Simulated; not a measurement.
## GaAs (F-43m): vibrational entropy S against temperature, fitted and tested on a withheld row

System: GaAs (F-43m), 1 Ga and 1 As in the cell. Cell as run: a = 3.962, b = 3.962, c = 3.962 Å, angles 60.0, 60.0, 60.0°, 2 atoms. From the study “GaAs (F-43m): from the cell to its phonons”.

Method: DFT LDA, scalar-relativistic, plane waves, PAW; PAW set soft_1. Settings shared by all rows: cutoff 420 eV, 20×20×20 k-mesh, 4×4×4 q-mesh, fixed occupations, PAW set soft 1. The program's warnings: phonon interpolation lacks quadrupole term. Without the field, the optical modes at Γ form one degenerate level at 269 cm⁻¹. With the macroscopic field of the longitudinal modes the top of the zone-centre spectrum lies at 286 cm⁻¹, against 269 cm⁻¹ without it. These are harmonic frequencies at zero temperature: anharmonic shifts, linewidths and thermal expansion are left out.

Harmonic thermodynamic functions per atom, from the density of states. Interpolated from a 4×4×4 q mesh.

Computed values, one withheld:

```csv
temperature (K),vibrational entropy S (J/mol-atom/K)
0,0.00
50,3.68
100,10.96
200,23.64
300,32.69
400,39.48
500,44.86
600,49.30
700,?
800,56.38
900,59.29
1000,61.90
```

Q: What vibrational entropy S should the row at temperature = 700 K hold? Fit a suitable law to the other rows.

**Law.** At high temperature the harmonic entropy is S = 3R [ln(T/θ₀) + 1] + b/T², with kθ₀ the geometric mean of ħω, so S − 3R ln T is a straight line in 1/T² (3R = 24.943 J/(mol K), T in K). Only rows from 300 K up are used. In symbols, S − 3R ln T = c0 + c1 (10⁴/T²), with vibrational entropy S in J/mol-atom/K.

**Fit.** Least squares on 7 rows: the means are 0.0399084 for 10⁴/T² and -110.158 for S − 3R ln T; the sums about the means are Sxx = 0.00797109 and Sxy = 0.0649979. So c1 = Sxy/Sxx = 8.1542 and c0 = -110.158 − c1 × 0.0399084 = -110.484.

```csv
temperature (K),10⁴/T²,S − 3R ln T,computed,fit,computed − fit
300,0.11111,-109.5817,32.69,32.694,-0.004
400,0.0625,-109.9675,39.48,39.473,0.007
500,0.04,-110.1535,44.86,44.856,0.004
600,0.027778,-110.2612,49.30,49.304,-0.004
800,0.015625,-110.3569,56.38,56.380,0.000
900,0.012346,-110.3849,59.29,59.292,-0.002
1000,0.01,-110.4029,61.90,61.900,0.000
```

The intercept is 3R (1 − ln θ₀), so θ₀ = exp(1 − c0/3R) = 228 K, or 158 cm⁻¹.

**Prediction.** At temperature = 700 K, 10⁴/T² = 0.020408, the fit gives S − 3R ln T = -110.3176, so the law predicts 53.089 J/mol-atom/K. The computed value is 53.09 J/mol-atom/K, within one unit of its last digit of the prediction. The row lies between fitted rows, so this is an interpolation.

The run (DFPT phonons, LDA, GaAs, 2 atoms, k-mesh 20×20×20, cutoff 420 eV, q-mesh 4×4×4) took 15 min on 8 threads of Intel Xeon at 2.70GHz, shared host.

[Logs are printed without paths, hosts, clocks, repeated set-up lines and the standing remarks that a program may print on its own settings, such as how far it seeks lower states.]

[Hosts, paths, dates, database ids (printed as entryN), source tags and the programs' standing remarks are cut or masked in the printed files.]
